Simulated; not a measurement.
# Collinear magnetic orders of FeB, part 2 of 2

Wanted: the moments of FeB and the energy of each order that was tried.

Plane-wave spin-polarised DFT; first run at PBEsol; each input names its own settings.

So far, largest site moment (μB): step 2 (order 1, typed as ferro ++++) 1.45; step 3 (start 2: antiferro +−+−) 1.16.

In doubt: warnings of the run leave room for a lower electronic state (steps 4, 5), so energies may not be the lowest and differences between runs may mislead; couplings from runs with rigid moments are approximate, which bears on exchange couplings and what follows from them.

**4. Start 3: antiferro +−−+**

Level of this step: PBEsol; plane-wave spin-polarised DFT, collinear, default PAW files, self-consistent single point.

A self-consistent run from these starting moments shows which magnetic state they lead to.

input.yaml reads:

```yaml
crystal:
  lattice:
    - [-1.4587591513, 1.4587591513, 7.6667706946]
    - [1.4587591513, -1.4587591513, 7.6667706946]
    - [1.4587591513, 1.4587591513, -7.6667706946]
  atoms:
    - { symbol: Fe, position: [0.80150532, 0.80150532, 0.0], spin: 2.8 }
    - { symbol: Fe, position: [0.55150532, 0.05150532, 0.5], spin: -2.8 }
    - { symbol: Fe, position: [0.94849468, 0.44849468, 0.5], spin: -2.8 }
    - { symbol: Fe, position: [0.19849468, 0.19849468, 0.0], spin: 2.8 }
    - { symbol: B, position: [0.34244086, 0.34244086, 0.0] }
    - { symbol: B, position: [0.09244085, 0.59244086, 0.5] }
    - { symbol: B, position: [0.40755914, 0.90755914, 0.5] }
    - { symbol: B, position: [0.65755914, 0.65755914, 0.0] }
magnetization:
  spin_polarized: true
kpoints:
  mp_grid: { grid: [16, 16, 16] }
hamiltonian:
  xc: pbesol
scf:
  occupations: { method: fermi_dirac, width: 0.15 }
checkpoint:
  write: ground.run
  compress: false
  write_wavefunctions: false
  write_every: 100000
```

Launch:

```bash
$ dft run input.yaml --threads 4 --pin off --max-ram 8192MiB --backend cpu --events-out ev --progress --plain --runs-dir out
```

Numbers of over 12 decimals in the logs are rounded to 6 here.

The log of the run:

```text
[...]
Crystal: 8 atoms, lattice volume = 65.259 Å³
Basis set: ecut = 420 eV, 1269 PW (Γ), FFT grids on a1+a3, a2+a3, a3
Bands: 54, of which v1, the nominal top of the filled ones, is band 38 counted from 1 (37 counted from 0)
Symmetry: 8 space group operations
[...]
k-points: 349 of 4096 (time reversal used)
[...]
Per-site moments (μB) at R_I (Å): [(1.438449, 0.889504), (-1.438442, 0.889504), (-1.438442, 0.889504), (1.438449, 0.889504), (-0.018276, 0.729200), (0.018275, 0.729200), (0.018275, 0.729200), (-0.018276, 0.729200)]
Free energy (F): -18409.612255 eV
[...]
Internal energy: -18409.168722 eV  (E = F + TS)
E sigma→0 (E₀):  -18409.390489 eV
Entropy (-TS):   -0.443533 eV (-55.442 meV/atom)
Fermi energy:    17.961836 eV
[...]
[key lines of the parts left out:]
SCF converged after 13 iterations
Magnetization: 0.0000 μB (38.0000 up, 38.0000 down)
```

It took 73 s on 4 threads of Arm Neoverse V2, shared host; peak memory 1.8 GiB; 4.8 min of CPU time.

Site moment by atom:

| atom | site moment (μB) |
| --- | --- |
| Fe1 | 1.44 |
| Fe2 | -1.44 |
| Fe3 | -1.44 |
| Fe4 | 1.44 |
| B5 | -0.02 |
| B6 | 0.02 |
| B7 | 0.02 |
| B8 | -0.02 |

The run ends antiferromagnetic, with moments up to 1.44 μB, 8.08 meV an atom above the first run in free energy.

**5. Start 4: antiferro ++−−**

The density is converged from the given moments; the state reached depends on that start.

input.yaml, the sections that differ from step 4:

```yaml
crystal:
  lattice:
    - [-1.4587591513, 1.4587591513, 7.6667706946]
    - [1.4587591513, -1.4587591513, 7.6667706946]
    - [1.4587591513, 1.4587591513, -7.6667706946]
  atoms:
    - { symbol: Fe, position: [0.80150532, 0.80150532, 0.0], spin: 2.8 }
    - { symbol: Fe, position: [0.55150532, 0.05150532, 0.5], spin: 2.8 }
    - { symbol: Fe, position: [0.94849468, 0.44849468, 0.5], spin: -2.8 }
    - { symbol: Fe, position: [0.19849468, 0.19849468, 0.0], spin: -2.8 }
    - { symbol: B, position: [0.34244086, 0.34244086, 0.0] }
    - { symbol: B, position: [0.09244085, 0.59244086, 0.5] }
    - { symbol: B, position: [0.40755914, 0.90755914, 0.5] }
    - { symbol: B, position: [0.65755914, 0.65755914, 0.0] }
# magnetization, kpoints, hamiltonian, scf, checkpoint: as in step 4
```

The log of the run:

```text
[...]
Crystal: 8 atoms, lattice volume = 65.259 Å³
Basis set: ecut = 420 eV, 1269 PW (Γ), FFT grids on a1+a3, a2+a3, a3
Bands: 54, of which v1, the nominal top of the filled ones, is band 38 counted from 1 (37 counted from 0)
Symmetry: 8 space group operations
[...]
k-points: 349 of 4096 (time reversal used)
[...]
Per-site moments (μB) at R_I (Å): [(1.127013, 0.889504), (1.127013, 0.889504), (-1.127044, 0.889504), (-1.127044, 0.889504), (-0.00448333, 0.729200), (-0.00448333, 0.729200), (0.00448474, 0.729200), (0.00448474, 0.729200)]
Free energy (F): -18409.329600 eV
[...]
Internal energy: -18408.815584 eV  (E = F + TS)
E sigma→0 (E₀):  -18409.072592 eV
Entropy (-TS):   -0.514016 eV (-64.252 meV/atom)
Fermi energy:    17.805058 eV
[...]
[key lines of the parts left out:]
SCF converged after 13 iterations
Magnetization: -0.0001 μB (38.0000 up, 38.0000 down)
```

Wall time 2.1 min (4 threads); peak memory 2.1 GiB.

The run ends antiferromagnetic, with moments up to 1.13 μB, 43.4 meV an atom above the first run in free energy.

**6. Order 5, typed as antiferro q=(0,1/2,0) +−−++−+−**

Wavevectors q are in fractions of the reciprocal vectors of the first cell as typed.

This order needs a doubled cell of 16 atoms.

input.yaml reads:

```yaml
crystal:
  lattice:
    - [-1.4587591513, 1.4587591513, 7.6667706946]
    - [2.9175183026, -2.9175183026, 15.3335413892]
    - [1.4587591513, 1.4587591513, -7.6667706946]
  atoms:
    - { symbol: Fe, position: [0.80150532, 0.40075266, 0.0], spin: 2.8 }
    - { symbol: Fe, position: [0.80150532, 0.90075266, 0.0], spin: -2.8 }
    - { symbol: Fe, position: [0.55150532, 0.02575266, 0.5], spin: -2.8 }
    - { symbol: Fe, position: [0.55150532, 0.52575266, 0.5], spin: 2.8 }
    - { symbol: Fe, position: [0.94849468, 0.22424734, 0.5], spin: 2.8 }
    - { symbol: Fe, position: [0.94849468, 0.72424734, 0.5], spin: -2.8 }
    - { symbol: Fe, position: [0.19849468, 0.09924734, 0.0], spin: 2.8 }
    - { symbol: Fe, position: [0.19849468, 0.59924734, 0.0], spin: -2.8 }
    - { symbol: B, position: [0.34244086, 0.17122043, 0.0] }
    - { symbol: B, position: [0.34244086, 0.67122043, 0.0] }
    - { symbol: B, position: [0.09244085, 0.29622043, 0.5] }
    - { symbol: B, position: [0.09244085, 0.79622043, 0.5] }
    - { symbol: B, position: [0.40755914, 0.45377957, 0.5] }
    - { symbol: B, position: [0.40755914, 0.95377957, 0.5] }
    - { symbol: B, position: [0.65755914, 0.32877957, 0.0] }
    - { symbol: B, position: [0.65755914, 0.82877957, 0.0] }
magnetization:
  spin_polarized: true
kpoints:
  mp_grid: { grid: [16, 8, 16] }
hamiltonian:
  xc: pbesol
scf:
  occupations: { method: fermi_dirac, width: 0.15 }
checkpoint:
  write: ground.run
  compress: false
  write_wavefunctions: false
  write_every: 100000
```

The log of the run:

```text
basis.fft_grid_basis auto: the FFT boxes are laid along the combinations [[1, 0, 1], [0, 1, 2], [0, 0, 1]] of the cell's own vectors, 2.918, 5.835 and 7.939 Å long. The dense box has 20×40×54 points. Along the cell's own vectors, as sized, it would have 54×108×54, 7.29 times as many. Of the 4 symmetry operations that the crystal satisfies within crystal.symmetry.tolerance (time reversal apart; of a slab, those that k [...]
band count auto-derived: 106 (N_el = 152.0; filled up to band 76; 105 by the electrons, moments and atoms)
Engine: dft, aarch64-unknown-linux-gnu
[...]
SCF iter  14: F=—  HF=-36818.467326 eV  |F-HF|=—  |Δ(HF+E_count)|=   6.76e-9  Δρ=2.66e-6 (↑2.66e-6 ↓2.66e-6)  dr2=3.29e-8  dr2_m=1.29e-9  M=0.000 μB ∫|m|=9.675 μB  β_m=0.87  ethr=3.40e-11  ⟨swp⟩=4.0  Hψ=139804  notcnv=0  defer=1
SCF iter  15: F=—  HF=-36818.467326 eV  |F-HF|=—  |Δ(HF+E_count)|=   2.52e-9  Δρ=1.59e-6 (↑1.59e-6 ↓1.59e-6)  dr2=1.17e-8  dr2_m=5.00e-10  M=0.000 μB ∫|m|=9.675 μB  β_m=0.93  ethr=2.17e-11  ⟨swp⟩=2.0  Hψ=105022  notcnv=0  defer=1
Error: SIGTERM received: cancelled by the caller after 15 completed SCF iterations
```

Wall time 5 min (4 threads); peak memory 6.5 GiB.

Residual by cycle:

cycle, log10 residual and a bar from the least value:
```
        1        1.7 ##############################
        2        0.9 ###########################
        4       -0.7 #######################
        5       -1.2 #####################
        6       -1.0 ######################
        7       -2.0 ##################
        9       -3.6 #############
       10       -5.6 #######
       11       -5.1 #########
       12       -5.9 ######
       14       -7.5 #
       15       -7.9
```

The run was cut off at its time limit.

After 15 cycles the residual stands at 1.2e-8.

The program's message: “Error: SIGTERM received: cancelled by the caller after 15 completed SCF iterations”

**7. Order 6, typed as antiferro q=(0,1/2,0) +−+−+−+−**

This order needs a doubled cell of 16 atoms.

Edit input.yaml of step 6 so:

```diff
@@ -8,4 +8,4 @@
     - { symbol: Fe, position: [0.80150532, 0.90075266, 0.0], spin: -2.8 }
-    - { symbol: Fe, position: [0.55150532, 0.02575266, 0.5], spin: -2.8 }
-    - { symbol: Fe, position: [0.55150532, 0.52575266, 0.5], spin: 2.8 }
+    - { symbol: Fe, position: [0.55150532, 0.02575266, 0.5], spin: 2.8 }
+    - { symbol: Fe, position: [0.55150532, 0.52575266, 0.5], spin: -2.8 }
     - { symbol: Fe, position: [0.94849468, 0.22424734, 0.5], spin: 2.8 }
```

The log of the run:

```text
basis.fft_grid_basis auto: the FFT boxes are laid along the combinations [[1, 0, 1], [0, 1, 2], [0, 0, 1]] of the cell's own vectors, 2.918, 5.835 and 7.939 Å long. The dense box has 20×40×54 points. Along the cell's own vectors, as sized, it would have 54×108×54, 7.29 times as many. Of the 2 symmetry operations that the crystal satisfies within crystal.symmetry.tolerance (time reversal apart; of a slab, those that k [...]
band count auto-derived: 106 (N_el = 152.0; filled up to band 76; 105 by the electrons, moments and atoms)
Engine: dft, aarch64-unknown-linux-gnu
[...]
SCF iter   4: F=—  HF=-36817.787002 eV  |F-HF|=—  |Δ(HF+E_count)|=    3.73e0  Δρ=2.91e-2 (↑2.91e-2 ↓2.91e-2)  dr2=2.41e-1  dr2_m=9.54e-1  M=0.000 μB ∫|m|=12.580 μB  β_m=0.85  ethr=3.36e-4  ⟨swp⟩=3.5  Hψ=158547  notcnv=0  defer=98
SCF iter   5: F=—  HF=-36818.652797 eV  |F-HF|=—  |Δ(HF+E_count)|=   8.66e-1  Δρ=9.78e-3 (↑9.78e-3 ↓9.78e-3)  dr2=8.97e-2  dr2_m=9.29e-2  M=0.000 μB ∫|m|=11.254 μB  β_m=0.90  ethr=1.58e-4  ⟨swp⟩=4.5  Hψ=170818  notcnv=0  defer=86
SCF iter   6: F=—  HF=-36818.624465 eV  |F-HF|=—  |Δ(HF+E_count)|=   2.83e-2  Δρ=6.42e-3 (↑6.42e-3 ↓6.42e-3)  dr2=1.66e-1  dr2_m=1.82e-3  M=0.000 μB ∫|m|=10.945 μB  β_m=0.68  ethr=5.90e-5  ⟨swp⟩=4.2  Hψ=166406  notcnv=0  defer=37
```

It took 5 min on 4 threads; peak memory 6.2 GiB.

Residual by cycle:

cycle, log10 residual and a bar from the least value:
```
        1        1.7 ##############################
        2        0.9 #####################
        3       -0.3 ########
        4       -0.6 #####
        5       -1.0 
        6       -0.8 ###
```

The run was cut off at its time limit.

After 6 cycles the residual stands at 0.17.

**8. Ranking**

Lowest of the starts tried; no proof of the ground state. Ranking, by row:

| typed order | final state | order kept | energy over the lowest (meV an atom) | energy (meV a magnetic atom) | largest moment (μB) | net moment (μB a cell) | atoms |
| --- | --- | --- | --- | --- | --- | --- | --- |
| ferro ++++ | ferromagnetic | yes | 0 | 0 | 1.449 | 5.765 | 8 |
| antiferro +--+ | antiferromagnetic | yes | 8.081 | 16.16 | 1.438 | 0 | 8 |
| antiferro +-+- | antiferromagnetic | yes | 41.32 | 82.63 | 1.156 | 0 | 8 |
| antiferro ++-- | antiferromagnetic | yes | 43.41 | 86.83 | 1.127 | 0 | 8 |

**9. Against a Heisenberg model**

Couplings from a run on the lowest state (rigid moments), for some of the shells:

| pair | distance (Å) | mean J (meV) | range within the shell (meV) |
| --- | --- | --- | --- |
| Fe–Fe | 2.60 | 8.57 | 0 |
| Fe–Fe | 2.68 | 6.54 | 0 |
| Fe–Fe | 2.92 | 9.51 | 3.9 |
| Fe–Fe | 3.96 | -1.77 | 0 |
| Fe–Fe | 4.10 | -1.05 | 0 |
| Fe–Fe | 4.13 | 0.179 | 0 |
| Fe–Fe | 4.88 | 0.323 | 0 |
| Fe–Fe | 4.92 | -0.595 | 0 |

With E = −Σ J e·e over ordered pairs, summed pair by pair out to 7.13 Å, the orders cost (meV a magnetic atom):

| typed order | self-consistent | from the couplings |
| --- | --- | --- |
| ferro ++++ | 0.0 | 0.0 |
| antiferro +--+ | 16.2 | 17.3 |
| antiferro +-+- | 82.6 | 82.0 |
| antiferro ++-- | 86.8 | 90.3 |

**10. What came out**

| Property | Result |
| --- | --- |
| lowest state found | ferromagnetic (typed ferro ++++) |
| largest site moment in that state | 1.45 μB |
| net moment a cell in that state | 5.77 μB |
| next state | antiferromagnetic, 16.2 meV a magnetic atom higher |

What this shows: Of the runs that finished, the ferromagnetic state from the start «ferro ++++» lies lowest, with moments up to 1.45 μB, 16 meV a magnetic atom below the next, an antiferromagnetic state. The couplings rank the orders as the self-consistent runs do; the largest miss is 3.46 meV, on an order at 86.8 meV. Not in the ranking, since the run did not finish: «antiferro q=(0,1/2,0) +−−++−+−» and «antiferro q=(0,1/2,0) +−+−+−+−».

What this leaves open: Only free energies at a smearing of 0.15 eV are compared; with states at the Fermi level the differences shift at zero width. Only the starts of this study were tried; further patterns, canted and longer-period orders are not in the ranking. The cell is a computed entry of a database, at its computed volume; whether it is the phase that this substance takes at low temperature was not checked, so the results belong to this structure alone.

[Logs and program files are shortened in this print: banners, set-up blocks, solver, clock and traceback lines can be left out without a mark of their own.]

[Logs are printed without paths, hosts, clocks, repeated set-up lines and the standing remarks that a program may print on its own settings, such as how far it seeks lower states.]

[Hosts, paths, dates, database ids (printed as entryN), source tags and the programs' standing remarks are cut or masked in the printed files.]

[Where a cell is said to come from a database of computed structures, the database is the Materials Project.]
